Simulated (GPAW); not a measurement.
**Li K ELNES/XANES of Li on a B site (antisite) in LiB from DFT**

Aim: near-edge spectra at the defect, next to it and farther off in Li on a B site (antisite) in LiB.

Method: X-ray absorption from dipole matrix elements to empty bands, plane-wave PAW LDA, in GPAW 26.7.0.

### Step 1. The structure

The cell holds 24 atoms: 13 Li and 11 B. Cell: a = 6.945 Å, b = 6.945 Å, c = 7.376 Å, α = 118.1°, β = 118.1°, γ = 60.0°. It derives from LiB. Li on a B site (antisite), neutral, in a 24-site supercell of LiB.

### Step 2. Relaxation

Bond lengths around the absorber set the edge shape, so the atoms are relaxed before any spectrum.

Input file relax.py:

```python
import numpy as np
from ase import Atoms
from ase.parallel import parprint, paropen
from gpaw import GPAW, PW, FermiDirac, Mixer, MixerDif, setup_paths
from ase.optimize import BFGS

atoms = Atoms('LiB11Li12',
    cell=[[0, -6.94501075, 0],
     [6.01455574, -3.47250537, 0],
     [-2.00485191, 3.47250537, 6.19076044]],
    scaled_positions=[[0.125, 0.125, 0.375],
     [0.4583333, 0.4583333, 0.375],
     [0.2916667, 0.2916667, 0.875],
     [0.7916667, 0.7916667, 0.375],
     [0.625, 0.625, 0.875],
     [0.9583333, 0.9583333, 0.875],
     [0.0416667, 0.0416667, 0.125],
     [0.375, 0.375, 0.125],
     [0.2083333, 0.2083333, 0.625],
     [0.7083333, 0.7083333, 0.125],
     [0.5416667, 0.5416667, 0.625],
     [0.875, 0.875, 0.625],
     [0.7916667, 0.4583333, 0.375],
     [0.125, 0.7916667, 0.375],
     [0.9583333, 0.625, 0.875],
     [0.4583333, 0.125, 0.375],
     [0.2916667, 0.9583333, 0.875],
     [0.625, 0.2916667, 0.875],
     [0.7083333, 0.0416667, 0.125],
     [0.0416667, 0.375, 0.125],
     [0.875, 0.2083333, 0.625],
     [0.375, 0.7083333, 0.125],
     [0.2083333, 0.5416667, 0.625],
     [0.5416667, 0.875, 0.625]],
    pbc=True)
atoms.calc = GPAW(legacy_gpaw=True, mode=PW(450, force_complex_dtype=True), xc='LDA', setups={},
    kpts={'size': (3, 3, 3), 'gamma': True}, occupations=FermiDirac(0.08),
    charge=0, mixer=Mixer(0.1, 5, 50), maxiter=150,
    convergence={'density': 0.0001, 'eigenstates': 1e-6}, txt='relax.txt')
steps = []
opt = BFGS(atoms, logfile='-')
opt.attach(lambda: steps.append([atoms.get_potential_energy(), float(np.linalg.norm(atoms.get_forces(), axis=1).max())]))
done = opt.run(fmax=0.06, steps=35)
out = dict(done=bool(done), steps=steps, frac=atoms.get_scaled_positions().tolist())
import json
with paropen('out.json', 'w') as f:
    json.dump(out, f)
```

Run with:

```bash
> OMP_NUM_THREADS=1 mpirun -n 4 gpaw python relax.py
```

Numbers of over 12 decimals in the logs are rounded to 6 here.

Log:

```text
Input parameters:
  convergence: {density: 0.0001,
                eigenstates: 1e-06}
  kpts: {gamma: True,
         size: (3, 3, 3)}
  maxiter: 150
  mixer: {backend: pulay,
          beta: 0.1,
          method: separate,
          nmaxold: 5,
          weight: 50}
  mode: {ecut: 450.000000,
         force_complex_dtype: True,
         name: pw}
  occupations: {fixmagmom: False,
                name: fermi-dirac,
[...]
Forces in eV/Ang:
[...]
22 Li   -0.04039    0.02900    0.01400
 23 Li    0.04532    0.02048    0.01400
Step     Time          Energy          fmax
BFGS:    0 01:20:18     -106.489810        6.558763
BFGS:    1 01:20:43     -107.290272        2.829419
BFGS:    2 01:21:06     -107.686400        2.099180
BFGS:    3 01:21:27     -107.999580        1.490310
[...]
BFGS:   11 01:23:45     -108.422550        0.141760
BFGS:   12 01:23:58     -108.424582        0.051662
[key lines of the parts left out:]
Converged after 7 iterations.
Dipole moment: (1.689824, -2.926860, -1.900500) |e|*Ang
Free energy:   -108.424582
Fermi level: 2.98922
```

It took 4.5 min on 4 MPI ranks of Intel Xeon Platinum 8259CL at 2.50GHz (Skylake/Cascade Lake), shared host; peak memory 0.33 GiB.

In 12 steps the energy fell by 1943 meV (energies extrapolated to zero smearing) and the largest force to 0.052 eV/Å. Atom 9 (B; the text counts from 1, the script from 0) is among those that moved most, by 0.30 Å.

### Step 3. Ground state of the crystal

A plain self-consistent run shows whether there is a gap, which decides the set-up of the core-hole run.

Input file scf.py:

```python
import numpy as np
from ase import Atoms
from ase.parallel import parprint, paropen
from gpaw import GPAW, PW, FermiDirac, Mixer, MixerDif, setup_paths
from gpaw.test import gen
setup_paths.insert(0, '.')
gen('Li', name='nch1s', xcname='LDA', corehole=(1, 0, 0), write_xml=True)
from gpaw.mpi import world
world.barrier()

atoms = Atoms('LiB11Li12',
    cell=[[0, -6.94501075, 0],
     [6.01455574, -3.47250537, 0],
     [-2.00485191, 3.47250537, 6.19076044]],
    scaled_positions=[[0.125, 0.125, 0.375],
     [0.4648552, 0.4648552, 0.3945656],
     [0.3040137, 0.3040136, 0.9120409],
     [0.7851448, 0.7851448, 0.3554344],
     [0.625, 0.625, 0.875],
     [0.9459863, 0.9459863, 0.8379591],
     [0.0256074, 0.0256074, 0.076822],
     [0.3853169, 0.3853169, 0.1559507],
     [0.2243926, 0.2243926, 0.673178],
     [0.704786, 0.704786, 0.1143579],
     [0.545214, 0.545214, 0.6356421],
     [0.8646831, 0.8646831, 0.5940493],
     [0.7721126, 0.4778874, 0.375],
     [0.125, 0.7721126, 0.375],
     [0.9610146, 0.625, 0.875],
     [0.4778874, 0.125, 0.375],
     [0.2889854, 0.9610146, 0.875],
     [0.625, 0.2889854, 0.875],
     [0.7031972, 0.0355489, 0.1102856],
     [0.035549, 0.3715395, 0.1102856],
     [0.8784605, 0.214451, 0.6397144],
     [0.3715395, 0.7031972, 0.1102856],
     [0.2144511, 0.5468028, 0.6397144],
     [0.5468028, 0.8784605, 0.6397144]],
    pbc=True)
atoms.calc = calc = GPAW(legacy_gpaw=True, mode=PW(450, force_complex_dtype=True), xc='LDA', setups={0: 'nch1s'},
    kpts={'size': (4, 4, 4), 'gamma': True}, occupations=FermiDirac(0.05),
    charge=0, mixer=Mixer(0.1, 5, 50), maxiter=150,
    convergence={'density': 0.0001, 'eigenstates': 1e-6}, txt='scf.txt')
energy = atoms.get_potential_energy() + calc.get_reference_energy()
ef = calc.get_fermi_level()
out = dict(energy=energy, fermi=ef, forces=atoms.get_forces().tolist())
parprint(f'all-electron energy {energy:.4f} eV, Fermi level {ef:.4f} eV')
ev = np.array([[calc.get_eigenvalues(k, s) for k in range(len(calc.get_ibz_k_points()))] for s in range(calc.get_number_of_spins())])
out['homo'], out['lumo'], out['counts'] = ev[ev < ef].max(), ev[ev > ef].min(), sorted(set((ev < ef).sum((0, 2)).tolist()))
out['filled'] = (ev[:, 0] < ef).sum(1).tolist()
import json
with paropen('out.json', 'w') as f:
    json.dump(out, f)
```

Run with:

```bash
> OMP_NUM_THREADS=1 mpirun -n 4 gpaw python scf.py
```

Log:

```text
Input parameters:
  convergence: {density: 0.0001,
                eigenstates: 1e-06}
  kpts: {gamma: True,
         size: (4, 4, 4)}
  maxiter: 150
  mixer: {backend: pulay,
          beta: 0.1,
          method: separate,
          nmaxold: 5,
          weight: 50}
  mode: {ecut: 450.000000,
         force_complex_dtype: True,
         name: pw}
  occupations: {fixmagmom: False,
                name: fermi-dirac,
                width: 0.05}
  setups: {0: nch1s}

Initialize ...

[... PAW data sets ...]

Reference energy: -9883.671477  # eV

Spin-paired calculation

[... convergence settings ...]
Symmetries present (total): 1
  [... symmetry matrices ...]

64 k-points: 4 x 4 x 4 Monkhorst-Pack grid + [1/8,1/8,1/8]
36 k-points in the irreducible part of the Brillouin zone
       k-points in crystal coordinates                weights
   0:     0.00000000    0.00000000    0.00000000          1/64
   1:     0.00000000    0.00000000    0.25000000          2/64
   2:     0.00000000    0.00000000    0.50000000          1/64
   3:     0.00000000    0.25000000   -0.25000000          2/64
   4:     0.00000000    0.25000000    0.00000000          2/64
   5:     0.00000000    0.25000000    0.25000000          2/64
   6:     0.00000000    0.25000000    0.50000000          2/64
   7:     0.00000000    0.50000000    0.00000000          1/64
   8:     0.00000000    0.50000000    0.25000000          2/64
   9:     0.00000000    0.50000000    0.50000000          1/64
          ...
  35:     0.50000000    0.50000000    0.50000000          1/64

Wave functions: Plane wave expansion
  Cutoff energy: 450.000 eV
  Number of coefficients (min, max): 5577, 5616
  Pulay-stress correction: 0.000000 eV/Ang^3 (de/decut=0.000000)
  Using FFTW library
  Wavefunction extrapolation:
    Improved wavefunction reuse through dual PAW basis

Occupation numbers: Fermi-Dirac:
  width: 0.0500  # eV

Eigensolver
   Davidson(niter=2)

Densities:
  Coarse grid: 35*35*40 grid
  Fine grid: 70*70*80 grid
  Total Charge: 0.000000

Density mixing:
  Method: separate
  Backend: pulay
  Linear mixing parameter: 0.1
  old densities: 5
  Width of damping distribution: 1.1
  Damping of long wavelength oscillations: 50

[... Hamiltonian set-up ...]
Number of atoms: 24
Number of atomic orbitals: 96
Number of bands in calculation: 32
Number of valence electrons: 46
Bands to converge: occupied

... initialized

Initializing position-dependent things.

Density initialized from atomic densities
Creating initial wave functions:
  32 bands from LCAO basis set

            B
          LiB       Li
              B Li

            LLi
         Lii     B Lii
            B B LB
             Li
              B  B
         Li        Li
                 B

Atomic positions and initial magnetic moments

Positions:
   0 Li     0.000000   -0.000000    2.321535    ( 0.0000,  0.0000,  0.0000)
   1 B      2.004852   -3.472505    2.442661    ( 0.0000,  0.0000,  0.0000)
   2 B     -0.000000   -0.000000    5.646227    ( 0.0000,  0.0000,  0.0000)
   3 B      4.009704   -6.945011    2.200409    ( 0.0000,  0.0000,  0.0000)
   4 B      2.004852   -3.472505    5.416915    ( 0.0000,  0.0000,  0.0000)
   5 B      4.009703   -6.945010    5.187604    ( 0.0000,  0.0000,  0.0000)
   6 B      0.000000   -0.000001    0.475587    ( 0.0000,  0.0000,  0.0000)
[...]
21 Li     4.008312   -4.639235    0.682752    ( 0.0000,  0.0000,  0.0000)
  22 Li     2.006243   -1.166729    3.960319    ( 0.0000,  0.0000,  0.0000)
  23 Li     4.001017   -4.626598    3.960319    ( 0.0000,  0.0000,  0.0000)

Unit cell:
           periodic     x           y           z      points  spacing
  1. axis:    yes    0.000000   -6.945011    0.000000    35     0.1635
  2. axis:    yes    6.014556   -3.472505    0.000000    35     0.1635
  3. axis:    yes   -2.004852    3.472505    6.190760    40     0.1548

  Lengths:   6.945011   6.945011   7.375855
  Angles:  118.085823 118.085823  60.000000

Effective grid spacing dv^(1/3) = 0.1741

iter:   1  -118.799637
iter:   2  -114.813200   -1.05  -0.61
iter:   3  -108.717135   -0.32  -0.70
iter:   4  -108.876698   -1.28  -1.20
iter:   5  -108.575346   -2.34  -1.17
iter:   6  -108.521358   -1.33  -1.35
iter:   7  -108.361900   -2.58  -1.48
iter:   8  -108.349038   -3.34  -1.86
iter:   9  -108.341426c  -3.18  -2.08
iter:  10  -108.341413c  -4.58  -2.74
iter:  11  -108.341300c  -4.70  -2.80
iter:  12  -108.341252c  -5.20  -3.00
iter:  13  -108.341178c  -5.56  -3.11
iter:  14  -108.341181c  -6.64c -3.45
iter:  15  -108.341187c  -6.58c -3.55
iter:  16  -108.341184c  -7.15c -3.70
iter:  17  -108.341185c  -7.18c -3.83
iter:  18  -108.341184c  -8.29c -3.94
iter:  19  -108.341183c  -7.30c -4.01c

Converged after 19 iterations.

Dipole moment: (1.692314, -2.931171, -1.891097) |e|*Ang

Energy contributions relative to reference atoms: (reference = -9883.671477)

Kinetic:       +148.086198
Potential:     -120.284763
External:        +0.000000
XC:            -135.961115
Entropy (-ST):   -0.029993
Local:           -0.166507
SIC:             +0.000000
--------------------------
Free energy:   -108.356180
Extrapolated:  -108.341183

Showing only first 2 kpts
 Kpt  Band  Eigenvalues  Occupancy
  0    21      1.77342    2.00000
  0    22      4.54463    0.00000
  0    23      4.54463    0.00000
  0    24      4.71727    0.00000

  1    21      2.01354    2.00000
  1    22      2.99192    1.47481
  1    23      3.31601    0.00856
  1    24      3.89110    0.00000

Fermi level: 3.04354

No gap
No difference between direct/indirect transitions

Forces in eV/Ang:
  0 Li    0.00000   -0.00000    0.00000
  1 B    -0.00000    0.00000    0.00002
  2 B     0.00000    0.00000    0.06474
  3 B     0.00000   -0.00000   -0.00002
  4 B     0.00000   -0.00000    0.00000
  5 B     0.00000   -0.00000   -0.06474
  6 B    -0.00000    0.00000    0.08643
[...]
21 Li    0.04390    0.03592   -0.00703
 22 Li   -0.04390    0.03593    0.00703
 23 Li    0.05306    0.02006    0.00703
Scalar-relativistic atomic LDA calculation for Li (Lithium, Z=3)
Core hole in 1s state (1s occupation: 2.0)
300 radial gridpoints.
|------------------------------------------------|
|------------------------------------------------|
[... the atom generator's iteration count ...]

Energy contributions:
-------------------------
Kinetic:       +7.239206
XC:            -1.652020
Potential:    -12.922674
-------------------------
Total:         -7.335488

state      eigenvalue         ekin         rmax
-----------------------------------------------
1s^2.0 :    -1.878344     3.502985        0.365
2s^1.0 :    -0.105610     0.233235        3.124
2p^0.0 :    -0.041382     0.137004        3.898
-----------------------------------------------
(units: Bohr and Hartree)

Generating PAW setup
Kinetic energy of the core from tauc = 7.006868
Cutoffs:
rc(s)=2.000
rc(p)=2.000
rc(d)=2.000
rc(vbar)=1.800
rc(comp)=2.000
rc(nct)=2.000

Kinetic energy of the core states: 7.005971
Charge: 0.0
Core electrons: 2.0
Valence electrons: 1.0
Pseudo-core charge: 0.168869
Shape function alpha=2.500
Pseudo-electron charge 1.164086
state    eigenvalue         norm
--------------------------------
2s(1) :    -0.105610     0.995217
*s    :     0.894390
2p(0) :    -0.041382     0.995581
*p    :     0.958618
*d    :     0.000000
--------------------------------

Diagonalizing with gridspacing h=0.050

state   all-electron     PAW
-------------------------------
2s:      -0.105610    -0.105589
2p:      -0.041382    -0.041286
*d:                    0.026692
*f:                    0.061621
-------------------------------
all-electron energy -9992.0127 eV, Fermi level 3.0435 eV
```

Run time: 81 s. Hardware: 4 MPI ranks; peak memory 0.38 GiB; 5.4 min of CPU time.

The mesh shows no gap, so the system is treated as a metal and the core electron is put at the Fermi level (neutral cell).

### Step 4. Reference energy of the cell

The photon energy needs a difference of total energies, so the cell and mesh of the coming hole run are first run without a hole.

Changes to scf.py since step 3:

```diff
@@ -40,3 +40,3 @@
 atoms.calc = calc = GPAW(legacy_gpaw=True, mode=PW(450, force_complex_dtype=True), xc='LDA', setups={0: 'nch1s'},
-    kpts={'size': (4, 4, 4), 'gamma': True}, occupations=FermiDirac(0.05),
+    kpts={'size': (3, 3, 3), 'gamma': True}, occupations=FermiDirac(0.1),
     charge=0, mixer=Mixer(0.1, 5, 50), maxiter=150,
```

Log:

```text
Input parameters:
  convergence: {density: 0.0001,
                eigenstates: 1e-06}
  kpts: {gamma: True,
         size: (3, 3, 3)}
  maxiter: 150
  mixer: {backend: pulay,
          beta: 0.1,
          method: separate,
          nmaxold: 5,
          weight: 50}
  mode: {ecut: 450.000000,
         force_complex_dtype: True,
         name: pw}
  occupations: {fixmagmom: False,
                name: fermi-dirac,
[...]
--------------------------------
2s(1) :    -0.105610     0.995217
*s    :     0.894390
2p(0) :    -0.041382     0.995581
*p    :     0.958618
*d    :     0.000000
--------------------------------

Diagonalizing with gridspacing h=0.050

state   all-electron     PAW
-------------------------------
2s:      -0.105610    -0.105589
2p:      -0.041382    -0.041286
*d:                    0.026692
*f:                    0.061621
-------------------------------
all-electron energy -9992.1164 eV, Fermi level 2.9736 eV
[key lines of the parts left out:]
Converged after 18 iterations.
Dipole moment: (1.690265, -2.927623, -1.897502) |e|*Ang
Free energy:   -108.474587
Fermi level: 2.97357
```

Run time: 41 s. Hardware: 4 MPI ranks; peak memory 0.33 GiB.

Reference energy: -9992.116 eV with the cores included.

(Part 1 of 3 ends here.)

[Banner, clock and machine lines of the logs are left out without a mark of their own.]

[Logs are printed without paths, hosts, clocks, repeated set-up lines and the standing remarks that a program may print on its own settings, such as how far it seeks lower states.]

[Hosts, paths, dates, database ids (printed as entryN), source tags and the programs' standing remarks are cut or masked in the printed files.]

[Lists of maxima count a maximum above −3 eV only where it reaches 4 % of the highest in the window and stands out from its surroundings by 2 % of it (1.5 % where it reaches 55 %); shoulders and weaker maxima are passed over, and of the rest the first, up to two pre-edge ones and the few strongest are named.]
